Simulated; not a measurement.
# The substitutional impurity Bi_Al in AlN (P6_3mc) at charge +1

Aim: the structure, spin and electronic states of Bi_Al in AlN (P6_3mc) with charge +1. The model is a cell of 72 host atoms with 1 Al taken out and 1 Bi put in.

Program: an electronic-structure code. Level of theory: plane-wave PAW DFT, r2SCAN and HSE06; relaxation and single points of a defect supercell at fixed charge in a uniform background. Results are calculated unless marked as measured.

### Step 1. Set-up

The cell holds 72 atoms: 35 Al, 36 N and 1 Bi. Cell: a = 9.320 Å, b = 9.320 Å, c = 9.956 Å, α = 90.0°, β = 90.0°, γ = 120.0°. It derives from AlN (space group P6_3mc). Nearest the centre at fractional (0.444, 0.556, 0.500): Bi34 at 0.00 Å, N11 at 1.89 Å, N43 at 1.89 Å, N35 at 1.89 Å, N40 at 1.90 Å, Al9 at 3.07 Å, Al13 at 3.07 Å, Al41 at 3.07 Å. The cell carries charge +1.

As a file:

```xyz
72
Lattice="9.3196 0.0000 0.0000 -4.6598 8.0710 0.0000 0.0000 0.0000 9.9565" Properties=species:S:1:pos:R:3 pbc="T T T"
Al    1.5533    0.8968    2.4852
Al    0.0000    1.7936    4.9743
N     1.5533    0.8968    4.3848
N     0.0000    1.7936    1.8957
Al    1.5533    0.8968    7.4634
Al    0.0000    1.7936    9.9525
N     1.5533    0.8968    9.3631
N     0.0000    1.7936    6.8739
Al    0.0000    3.5871    2.4852
Al   -1.5533    4.4839    4.9743
N     0.0000    3.5871    4.3848
N    -1.5533    4.4839    1.8957
Al    0.0000    3.5871    7.4634
Al   -1.5533    4.4839    9.9525
N     0.0000    3.5871    9.3631
N    -1.5533    4.4839    6.8739
Al   -1.5533    6.2774    2.4852
Al   -3.1065    7.1742    4.9743
N    -1.5533    6.2774    4.3848
N    -3.1065    7.1742    1.8957
Al   -1.5533    6.2774    7.4634
Al   -3.1065    7.1742    9.9525
N    -1.5533    6.2774    9.3631
N    -3.1065    7.1742    6.8739
Al    4.6598    0.8968    2.4852
Al    3.1065    1.7936    4.9743
N     4.6598    0.8968    4.3848
N     3.1065    1.7936    1.8957
Al    4.6598    0.8968    7.4634
Al    3.1065    1.7936    9.9525
N     4.6598    0.8968    9.3631
N     3.1065    1.7936    6.8739
Al    3.1065    3.5871    2.4852
Bi    1.5533    4.4839    4.9743
N     3.1065    3.5871    4.3848
N     1.5533    4.4839    1.8957
Al    3.1065    3.5871    7.4634
Al    1.5533    4.4839    9.9525
N     3.1065    3.5871    9.3631
N     1.5533    4.4839    6.8739
Al    1.5533    6.2774    2.4852
Al    0.0000    7.1742    4.9743
N     1.5533    6.2774    4.3848
N     0.0000    7.1742    1.8957
Al    1.5533    6.2774    7.4634
Al    0.0000    7.1742    9.9525
N     1.5533    6.2774    9.3631
N     0.0000    7.1742    6.8739
Al    7.7663    0.8968    2.4852
Al    6.2130    1.7936    4.9743
N     7.7663    0.8968    4.3848
N     6.2130    1.7936    1.8957
Al    7.7663    0.8968    7.4634
Al    6.2130    1.7936    9.9525
N     7.7663    0.8968    9.3631
N     6.2130    1.7936    6.8739
Al    6.2130    3.5871    2.4852
Al    4.6598    4.4839    4.9743
N     6.2130    3.5871    4.3848
N     4.6598    4.4839    1.8957
Al    6.2130    3.5871    7.4634
Al    4.6598    4.4839    9.9525
N     6.2130    3.5871    9.3631
N     4.6598    4.4839    6.8739
Al    4.6598    6.2774    2.4852
Al    3.1065    7.1742    4.9743
N     4.6598    6.2774    4.3848
N     3.1065    7.1742    1.8957
Al    4.6598    6.2774    7.4634
Al    3.1065    7.1742    9.9525
N     4.6598    6.2774    9.3631
N     3.1065    7.1742    6.8739
```

The host's dielectric constants go in as inputs: (4.49, 4.49, 4.72) for the electrons alone, (8.15, 8.15, 9.65) with the ions, computed on the host (DFPT, PBEsol, on the r2SCAN cell), and a cell off the functional's own equilibrium shifts the ionic part.

The cell's shortest repeat is 9.3 Å.

The run is spin-polarised, with the moment locked to 1 μB.

### Step 2. Geometry, r2SCAN

Each atom starts 0.05 Å or so off its site in a random direction: a symmetric start keeps its symmetry, and would miss off-centre moves and Jahn–Teller distortions. Forces are taken at one point at (¼, ¼, ¼). The cell holds 1 electron fewer than the neutral one, with a uniform background that keeps it neutral on the whole. The electron count is odd, so at least one spin is unpaired; this run locks the moment at 1 μB.

qp1_M1.relax/input.yaml reads:

```yaml
crystal:
  lattice:
    - [3.10652185, 3.0e-08, 0.0]
    - [-1.55326095, 2.69032682, 0.0]
    - [0.0, 0.0, 4.97823886]
  atoms:
    - { symbol: Al, position: [0.666667, 0.333333, 0.499203] }
    - { symbol: Al, position: [0.333333, 0.666667, 0.999203] }
    - { symbol: "N", position: [0.666667, 0.333333, 0.880797] }
    - { symbol: "N", position: [0.333333, 0.666667, 0.380797] }
  supercell: [3, 3, 2]
  defects: [{ substitution: { at: 33, symbol: Bi } }]
total_charge: 1
basis:
  ecutwfc: 500
  xc_grid: 2
hamiltonian:
  xc: r2scan
  pseudopotentials: { kind: paw, paw: { folder: soft_1 } }
kpoints:
  mp_grid: { grid: [1, 1, 1], shift: [0.25, 0.25, 0.25] }
magnetization:
  spin_polarized: true
  initial_magnetization: 1
  spin_locking: { lock_magnetization: hard }
scf:
  occupations: { method: fixed }
  max_iter: 60
output:
  forces: true
  charged_corrections:
    epsilon: [4.49, 4.49, 4.72]
    static_epsilon: [8.15, 8.15, 9.65]
    defect_position: [0.444444, 0.555556, 0.499602]
relax:
  f_tol: 0.02
  max_steps: 60
  random_displacement: { amplitude: 0.05, seed: 2000 }
checkpoint:
  write: "../qp1_M1.relax.run"
  compress: false
  write_wavefunctions: true
  write_every: 100000
```

Started as:

```sh
$ dft run input.yaml --threads 8 --pin off --max-ram 18841MiB --backend cpu --events-out ev --progress --plain --runs-dir out
```

Numbers of over 12 decimals in the logs are rounded to 6 here.

Output:

```text
[... repeated set-up lines and file paths are left out, and long positions are rounded to six places ...]
Warning: This run holds its total moment fixed (magnetization.spin_locking.lock_magnetization: hard) and mixes its density by anderson or broyden (scf.mixing.algorithm, typed or taken by auto). [...]
Engine: dft, aarch64-unknown-linux-gnu
Pseudopotentials: kind: paw
Pseudopotential: Al, paw, valence charge 3, recommended cutoff 500 eV (meta_gga), soft_1/Al.paw
Pseudopotential: N, paw, valence charge 5, recommended cutoff 500 eV (meta_gga), soft_1/N.paw
Pseudopotential: Bi, paw, valence charge 15, recommended cutoff 500 eV (meta_gga), soft_1/Bi.paw
Functional definition: r2SCAN
  parameter k0 = 0.174
  parameter k1 = 0.065
  parameter a1 = 4.9479
  exchange = r2scan_x(k0 = k0, k1 = k1, a1 = a1)
  correlation = r2scan_c
Crystal: 72 atoms, lattice volume = 748.907 Å³
Basis set: ecut = 500 eV, 18913 PW (Γ), exchange–correlation on 144×144×150 points (8 copies of the dense FFT grid, shifted against one another)
Bands: 222, of which v1, the nominal top of the filled ones, is band 150 counted from 1 (149 counted from 0)
Symmetry: 1 space group operations
k-points: 1
Non-local potential: Al, projectors of the file, l = 0: 2, l = 1: 2, l = 2: 1
Non-local potential: N, projectors of the file, l = 0: 2, l = 1: 2, l = 2: 1
Non-local potential: Bi, projectors of the file, l = 0: 2, l = 1: 2, l = 2: 2, l = 3: 1
PAW form: soft (Blöchl's): semilocal exchange-correlation on the pseudo side does not see the compensation charge
PAW frozen core: Al, regenerated for the run's functional (the file was generated under x = pbe(κ = 0.804, μ = 0.219515), c = pbe(β = 0.066725))
PAW frozen core: N, regenerated for the run's functional (the file was generated under x = pbe(κ = 0.804, μ = 0.219515), c = pbe(β = 0.066725))
PAW frozen core: Bi, regenerated for the run's functional (the file was generated under x = pbe(κ = 0.804, μ = 0.219515), c = pbe(β = 0.066725))
PAW one-centre angular grid: Al, 302 points (default); XC on 160 Gauss nodes
PAW one-centre angular grid: N, 302 points (default); XC on 160 Gauss nodes
PAW one-centre angular grid: Bi, 590 points (default); XC on 160 Gauss nodes
Initial density: superposition of atomic densities (chi_scale 0.1, normalization cell, long waves kept (reshape's long-wave potential 0.04 eV rms))
Starting moments: Σ|m| = 1 μB on 72 of 72 sites
Initial wavefunctions: pseudopotential atomic-orbital guess
Functional: x = r2scan, c = r2scan; τ floored in thin density (d = 2e-4 eV/Å³)
SCF iter   1: F=—  HF=-45335.873103 eV  |F-HF|=—  |Δ(HF+E_count)|=         —  Δρ=7.01e-2 (↑7.01e-2 ↓6.99e-2)  dr2=1.81e2  dr2_τ=5.11e0  dr2_m=1.00e-1  M=1.000 μB ∫|m|=1.011 μB  β_m=1.20  ethr=3.10e-3  ⟨swp⟩=5.0  Hψ=1512  notcnv=0  defer=134
preconditioner: auto → Resta (q_TF=auto, 2.341 Å⁻¹)  ε∞=3.3  [insulator: Δε(μ)=1.313 eV  Ē_g=15.332 eV  n_scr=162 (ndim 8)  ℏωp=23.1 eV  f_vac=0.000  ε∞_Penn≈3.3]
spin=Collinear: Resta preconditioning applied to the charge; magnetization (m = ρ↑ − ρ↓) channel mixes plain (no charge-response kernel on spin).
SCF iter   2: F=—  HF=-45299.086730 eV  |F-HF|=—  |Δ(HF+E_count)|=    3.68e1  Δρ=3.59e-2 (↑3.59e-2 ↓3.56e-2)  dr2=4.80e1  dr2_τ=4.08e-1  dr2_m=3.35e-3  M=1.000 μB ∫|m|=1.121 μB  β_m=1.20  ethr=3.10e-3  ⟨swp⟩=3.0  Hψ=763  notcnv=0  defer=140  κ⁻¹=1.0e0(r=1)
SCF iter   3: F=—  HF=-45293.989800 eV  |F-HF|=—  |Δ(HF+E_count)|=    5.10e0  Δρ=1.77e-2 (↑1.77e-2 ↓1.77e-2)  dr2=5.86e0  dr2_τ=6.09e-2  dr2_m=1.23e-3  M=1.000 μB ∫|m|=1.169 μB  β_m=1.20  ethr=3.10e-3  ⟨swp⟩=3.0  Hψ=767  notcnv=0  defer=139  κ⁻¹=5.9e-2(r=2)
SCF iter   4: F=—  HF=-45294.600479 eV  |F-HF|=—  |Δ(HF+E_count)|=   6.11e-1  Δρ=1.18e-2 (↑1.18e-2 ↓1.18e-2)  dr2=2.13e0  dr2_τ=3.07e-2  dr2_m=1.84e-4  M=1.000 μB ∫|m|=1.153 μB  β_m=1.20  ethr=1.96e-3  ⟨swp⟩=2.0  Hψ=464  notcnv=0  defer=141  κ⁻¹=5.6e-3(r=3)
SCF iter   5: F=—  HF=-45294.770766 eV  |F-HF|=—  |Δ(HF+E_count)|=   1.70e-1  Δρ=1.41e-3 (↑1.29e-3 ↓1.41e-3)  dr2=2.92e-2  dr2_τ=1.05e-3  dr2_m=5.64e-4  M=1.000 μB ∫|m|=1.136 μB  β_m=1.20  ethr=7.11e-4  ⟨swp⟩=3.0  Hψ=319  notcnv=0  defer=141  κ⁻¹=7.3e-5(r=4)
SCF iter   6: F=—  HF=-45294.774785 eV  |F-HF|=—  |Δ(HF+E_count)|=   4.02e-3  Δρ=8.67e-4 (↑8.67e-4 ↓8.25e-4)  dr2=1.12e-2  dr2_τ=2.04e-4  dr2_m=1.17e-4  M=1.000 μB ∫|m|=1.145 μB  β_m=1.20  ethr=9.75e-6  ⟨swp⟩=3.0  Hψ=607  notcnv=0  defer=141  κ⁻¹=5.0e-5(r=5)
SCF iter   7: F=—  HF=-45294.775953 eV  |F-HF|=—  |Δ(HF+E_count)|=   1.17e-3  Δρ=3.08e-4 (↑2.89e-4 ↓3.08e-4)  dr2=1.52e-3  dr2_τ=2.71e-5  dr2_m=4.33e-5  M=1.000 μB ∫|m|=1.148 μB  β_m=1.20  ethr=3.76e-6  ⟨swp⟩=3.0  Hψ=606  notcnv=0  defer=141  κ⁻¹=1.2e-5(r=6)
SCF iter   8: F=—  HF=-45294.775959 eV  |F-HF|=—  |Δ(HF+E_count)|=   5.32e-6  Δρ=9.34e-5 (↑8.94e-5 ↓9.34e-5)  dr2=2.54e-4  dr2_τ=2.95e-6  dr2_m=6.02e-7  M=1.000 μB ∫|m|=1.144 μB  β_m=1.20  ethr=5.09e-7  ⟨swp⟩=2.0  Hψ=737  notcnv=0  defer=141  κ⁻¹=1.5e-6(r=7)
SCF iter   9: F=—  HF=-45294.775931 eV  |F-HF|=—  |Δ(HF+E_count)|=   2.72e-5  Δρ=4.61e-5 (↑4.61e-5 ↓4.29e-5)  dr2=5.64e-5  dr2_τ=1.35e-6  dr2_m=4.57e-7  M=1.000 μB ∫|m|=1.144 μB  β_m=1.20  ethr=8.50e-8  ⟨swp⟩=2.0  Hψ=574  notcnv=0  defer=141  κ⁻¹=2.7e-7(r=8)
SCF iter  10: F=—  HF=-45294.775923 eV  |F-HF|=—  |Δ(HF+E_count)|=   8.53e-6  Δρ=2.07e-5 (↑2.02e-5 ↓2.07e-5)  dr2=8.20e-6  dr2_τ=1.95e-7  dr2_m=7.49e-8  M=1.000 μB ∫|m|=1.144 μB  β_m=1.20  ethr=3.34e-9  ⟨swp⟩=3.0  Hψ=1294  notcnv=0  κ⁻¹=2.4e-7(r=8)
SCF iter  11: F=-45294.775922 eV  HF=-45294.775922 eV  |F-HF|=5.72e-8  |Δ(HF+E_count)|=   1.36e-6  Δρ=9.61e-6 (↑9.18e-6 ↓9.61e-6)  dr2=1.36e-6  dr2_τ=4.08e-8  dr2_m=1.70e-8  M=1.000 μB ∫|m|=1.144 μB  ethr=2.74e-9  ⟨swp⟩=3.5  Hψ=1045  notcnv=0
SCF 1 converged in 11 iterations: F = -45294.775922 eV  dr2 = 1.36e-6
  greatest PAW one-centre occupation: 0.990 electrons in one spin orbital (limit 2), on the Bi atom at site 33 (counted from 0), in its partial waves of l = 2
relax step   1: F+E_penalty+E_count = -45294.77592151 eV  Δ(F+E_penalty+E_count) = +0.000e0 eV  max|allowed force component| = 8.592e0 eV/Å  Δτ_max = 0.0000 Å  (11 SCF iters, dr2 threshold 1.00e-5 eV, accepted)
[... the SCF cycles and remarks between the steps are left out from here to the last step ...]
relax step   2: F+E_penalty+E_count = -45300.04266203 eV  Δ(F+E_penalty+E_count) = -5.267e0 eV  max|allowed force component| = 2.075e0 eV/Å  Δτ_max = 0.1918 Å  (8 SCF iters, dr2 threshold 1.00e-4 eV, accepted)
[...]
SCF iter   2: F=—  HF=-45301.166402 eV  |F-HF|=—  |Δ(HF+E_count)|=   7.99e-5  Δρ=1.06e-4 (↑1.06e-4 ↓1.06e-4)  dr2=3.91e-4  dr2_τ=8.92e-7  dr2_m=1.86e-7  M=1.000 μB ∫|m|=1.258 μB  β_m=1.20  ethr=2.32e-7  ⟨swp⟩=2.5  Hψ=607  notcnv=0  defer=138  κ⁻¹=1.0e0(r=1)
SCF iter   3: F=—  HF=-45301.166301 eV  |F-HF|=—  |Δ(HF+E_count)|=   1.01e-4  Δρ=5.03e-5 (↑4.94e-5 ↓5.03e-5)  dr2=7.90e-5  dr2_τ=4.04e-7  dr2_m=1.95e-7  M=1.000 μB ∫|m|=1.258 μB  β_m=1.20  ethr=1.31e-7  ⟨swp⟩=2.5  Hψ=580  notcnv=0  defer=133  κ⁻¹=1.5e-1(r=2)
SCF iter   4: F=—  HF=-45301.165762 eV  |F-HF|=—  |Δ(HF+E_count)|=   5.38e-4  Δρ=2.01e-5 (↑1.94e-5 ↓2.01e-5)  dr2=5.35e-6  dr2_τ=6.08e-8  dr2_m=6.76e-8  M=1.000 μB ∫|m|=1.258 μB  β_m=1.20  ethr=2.64e-8  ⟨swp⟩=2.0  Hψ=569  notcnv=0  defer=133  κ⁻¹=2.5e-3(r=3)
SCF iter   5: F=—  HF=-45301.165763 eV  |F-HF|=—  |Δ(HF+E_count)|=   1.07e-6  Δρ=1.13e-5 (↑1.13e-5 ↓1.12e-5)  dr2=1.72e-6  dr2_τ=1.97e-8  dr2_m=2.09e-8  M=1.000 μB ∫|m|=1.258 μB  β_m=1.20  ethr=1.79e-9  ⟨swp⟩=2.0  Hψ=451  notcnv=0  defer=133  κ⁻¹=1.2e-3(r=4)
SCF iter   6: F=—  HF=-45301.165764 eV  |F-HF|=—  |Δ(HF+E_count)|=   4.78e-7  Δρ=3.03e-6 (↑2.90e-6 ↓3.03e-6)  dr2=1.36e-7  dr2_τ=3.10e-9  dr2_m=4.45e-9  M=1.000 μB ∫|m|=1.258 μB  β_m=1.20  ethr=5.76e-10  ⟨swp⟩=3.0  Hψ=605  notcnv=0  defer=133  κ⁻¹=2.3e-4(r=5)
SCF iter   7: F=-45301.165764 eV  HF=-45301.165764 eV  |F-HF|=2.29e-8  |Δ(HF+E_count)|=   8.79e-8  Δρ=1.14e-6 (↑1.09e-6 ↓1.14e-6)  dr2=1.52e-8  dr2_τ=3.26e-10  dr2_m=1.68e-10  M=1.000 μB ∫|m|=1.258 μB  ethr=3.34e-11  ⟨swp⟩=3.5  Hψ=1051  notcnv=0
SCF 7 converged in 7 iterations: F = -45301.165764 eV  dr2 = 1.52e-8
relax step   7: F+E_penalty+E_count = -45301.16576408 eV  Δ(F+E_penalty+E_count) = -6.977e-4 eV  max|allowed force component| = 5.492e-3 eV/Å  Δτ_max = 0.0035 Å  (7 SCF iters, accepted)
NSCF: frozen V_eff on 1 k-points
the band table was solved once a step of the walk had ended and its energy, with any forces and stress, was formed, with the checks that follow a solve (2448 applications of the Hamiltonian). They found nothing against the state; [...]
iter 1 solved again at ethr=5.09e-12 eV; its pass at ethr=3.10e-3 eV (dr2=1.52e-8 eV) is discarded
SCF iter   1: F=—  HF=-45301.165764 eV  |F-HF|=—  |Δ(HF+E_count)|=         —  Δρ=1.14e-6 (↑1.09e-6 ↓1.14e-6)  dr2=1.52e-8  dr2_τ=3.25e-10  dr2_m=1.69e-10  M=1.000 μB ∫|m|=1.258 μB  β_m=1.20  ethr=5.09e-12  ⟨swp⟩=1.0  Hψ=1238  notcnv=0
SCF iter   2: F=-45301.165764 eV  HF=-45301.165764 eV  |F-HF|=1.35e-8  |Δ(HF+E_count)|=   1.18e-8  Δρ=8.24e-7 (↑8.19e-7 ↓8.24e-7)  dr2=8.40e-9  dr2_τ=1.63e-10  dr2_m=8.62e-12  M=1.000 μB ∫|m|=1.258 μB  ethr=5.08e-12  ⟨swp⟩=2.0  Hψ=751  notcnv=0
SCF 8 converged in 2 iterations: F = -45301.165764 eV  dr2 = 8.40e-9
NSCF: frozen V_eff on 1 k-points
the band table was solved once a step of the walk had ended and its energy, with any forces and stress, was formed, with the checks that follow a solve (1571 applications of the Hamiltonian). They found nothing against the state; [...]
SCF converged after 2 iterations
Stability not checked: this state was not tested for a lower state beside it, because the mixer in use, unlike msr1, does not test its closes by its own steps (another_mixer; see scf.mixing.algorithm and scf.lower_state_search)
Magnetization: 1.0000 μB (150.0000 up, 149.0000 down)
Absolute magnetization: 1.2522 μB (∫|ρ↑−ρ↓|, with the PAW one-centre terms)
Spin contamination: 0.0083 ħ² per cell (⟨S²⟩ above its minimum at these occupations)
Per-site moments (μB) at R_I (Å): [(6.63493548190008e-5, 0.774453), (-0.000582665, 0.763342), (-0.00100253, 0.775795), [... 69 left out ...]
Free energy (F): -45301.165764 eV
Harris-Foulkes:  -45301.165764 eV  (|F-HF|=1.35e-8)
Internal energy: -45301.165764 eV  (E = F + TS)
E sigma→0 (E₀):  -45301.165764 eV
Fermi energy:    9.184294 (↑ 9.184294, ↓ 7.067620) eV
--- Per-component energies (eV) ---
  E_band       = 356.332667
  E_kinetic    = 5911.040771
  E_local      = -9145.955035  (includes V_loc(G=0)·N_el)
  E_nonlocal   = 1974.626065
  E_hartree    = 3459.013193
  E_xc         = -3568.066384
  E_vxc        = -4347.512962  (∫ρ·V_xc dr)
  E_paw        = -31994.278581  (= ΣΔE_a)
  E_vpaw       = -1187.504221  (= ΣTr[D̂ρ^β])
  E_aug_tail   = 0.000520  (compensation charges beyond the density's cutoff)
  E_vtau       = 233.611126  (kinetic-family band-sum trace: ∫τ·v_τ [+ j·A + Jᵃ·Aᵃ] dr)
  E_ewald      = -11935.253558
  E_core_change = -2.292755  (= ΣΔE_core)
  E_smearing   = -0.000000  (= −TS)
  E_closure    = -0.000000  (closes the sum)
  E_deformation_potential = 17.595920  (in the stress; not in F)
  Σ components = -45301.165764   (vs F -45301.165764, Δ=0.00e0)
--- Forces (eV/Å), atoms counted from 1 ---
  atom   1  Al     0.00070457    -0.00028555    -0.00024793
  atom   2  Al     0.00016244    -0.00119268    -0.00083795
  [... 6 atoms left out ...]
  atom   9  Al    -0.00001371    -0.00008045     0.00214753
  [... 1 atom left out ...]
  atom  11  N     -0.00466956    -0.00149662    -0.00467997
  [... 1 atom left out ...]
  atom  13  Al    -0.00207309    -0.00267803     0.00330683
  [... 19 atoms left out ...]
  atom  33  Al     0.00062348     0.00030441     0.00044383
  atom  34  Bi     0.00384675     0.00237475    -0.00591604
  atom  35  N     -0.00086728     0.00434530     0.00203804
  [... 4 atoms left out ...]
  atom  40  N      0.00129624     0.00159037     0.00112495
  atom  41  Al     0.00028566     0.00109355     0.00010393
  [... 1 atom left out ...]
  atom  43  N      0.00254299    -0.00289314     0.00301484
  [... 1 atom left out ...]
  atom  45  Al     0.00075516     0.00108317    -0.00029458
  [... 27 atoms left out ...]
  max |Σ_I F_I| component: 3.09e-2 eV/Å
--- Charged-cell corrections in eV (Makov–Payne, q = +1.000 e, ε = [8.150, 8.150, 9.650]) ---
  F (periodic)     = -45301.165764  (uncorrected; the corrections below are reported, never added to it)
  E_corr1          = +0.262777  (monopole, q²α_M/2ε̄L, of the cell on which ε is isotropic)
  F Makov-Payne    = -45300.902987  (F + E_corr1; no measured alignment; for a localised charge, not one spread in a band: unchecked)
  no potential alignment in this run, which stands beside a crystal: run the host's input off dft write-host-input, and read the two finished runs by dft place-levels (neither reads a slab, a wire or a sheet, whose cell leaves a vacuum)
--- Band table (eV) ---
  k-point 0 ↑: bands = ["-15.3523", "-15.3467", "-15.3102", "-15.1946", [... 214 left out ...] "18.2479", "18.3387", "18.4001", "18.4907"]
  k-point 0 ↓: bands = ["-15.2618", "-15.2548", "-15.2298", "-15.0950", [... 214 left out ...] "18.2614", "18.3495", "18.4286", "18.5410"]
--- Relaxed structure (7 steps of the walk, 7 accepted, 0 SCFs on fresh bases) ---
  F+E_penalty+E_count = -45301.16576408 eV   max|allowed force component| = 5.492e-3 eV/Å
  atoms:
    - { symbol: Al, position: [0.221728, 0.110234, 0.249160] }
    - { symbol: Al, position: [0.104718, 0.215123, 0.500433] }
    [... 6 atoms left out ...]
    - { symbol: Al, position: [0.215871, 0.441070, 0.239606] }
    [... 1 atom left out ...]
    - { symbol: N, position: [0.191388, 0.428646, 0.429039] }
    [... 1 atom left out ...]
    - { symbol: Al, position: [0.214994, 0.440643, 0.760025] }
    [... 19 atoms left out ...]
    - { symbol: Al, position: [0.558215, 0.441455, 0.239926] }
    - { symbol: Bi, position: [0.443552, 0.556268, 0.501401] }
    - { symbol: N, position: [0.569144, 0.430500, 0.429508] }
    [... 4 atoms left out ...]
    - { symbol: N, position: [0.444388, 0.555202, 0.723540] }
    - { symbol: Al, position: [0.558642, 0.783868, 0.239556] }
    [... 1 atom left out ...]
    - { symbol: N, position: [0.571096, 0.808476, 0.428919] }
    [... 1 atom left out ...]
    - { symbol: Al, position: [0.558999, 0.784652, 0.760052] }
    [... 27 atoms left out ...]
```

Wall time 94 s (8 threads of Arm Neoverse V2, shared host); peak memory 2.8 GiB.

The steps of the relaxation:

```tsv
step	energy less that of the first step (eV)	largest force component (eV/Å)
1	0.0000	8.5922
2	-5.2667	2.0749
3	-6.3728	0.1998
4	-6.3854	0.1228
5	-6.3880	0.0591
6	-6.3891	0.0264
7	-6.3898	0.0055
```

The atoms that moved most (Å, from the sites as typed, ahead of the random displacement, the mean shift of all atoms taken out):

```tsv
atom	dx	dy	dz	length
N40	0.002	-0.002	0.328	0.328
N43	0.003	0.249	-0.116	0.275
N11	-0.213	-0.126	-0.115	0.273
N35	0.193	-0.111	-0.110	0.248
Al45	0.001	0.057	0.102	0.117
Al13	-0.049	-0.030	0.102	0.117
Al37	0.049	-0.028	0.101	0.116
Al41	0.002	0.050	-0.102	0.114
```

The largest force component ends at 0.0055 eV/Å, within the tolerance of 0.02 eV/Å. The energy fell by 6.39 eV, counted from the randomly displaced start.

Neighbours of Bi34 at the end:

```tsv
atom	distance (Å)
N35	2.151
N11	2.159
N43	2.160
N40	2.212
N36	3.060
Al42	3.157
Al10	3.158
Al45	3.167
Al13	3.168
Al66	3.168
Al2	3.169
Al58	3.173
Al26	3.173
Al37	3.177
Al9	3.189
Al41	3.189
```

[end of part 1 of 2]

[Logs are printed without paths, hosts, clocks, repeated set-up lines and the standing remarks that a program may print on its own settings, such as how far it seeks lower states.]

[Hosts, paths, dates, database ids (printed as entryN), source tags and the programs' standing remarks are cut or masked in the printed files.]

[A defect's name tells the site on which it was built; relaxed atoms can leave that site.]

[For some hosts the program warned that the k-mesh of the response run may be too coarse for force constants and the static dielectric constant; such warnings are not shown here.]
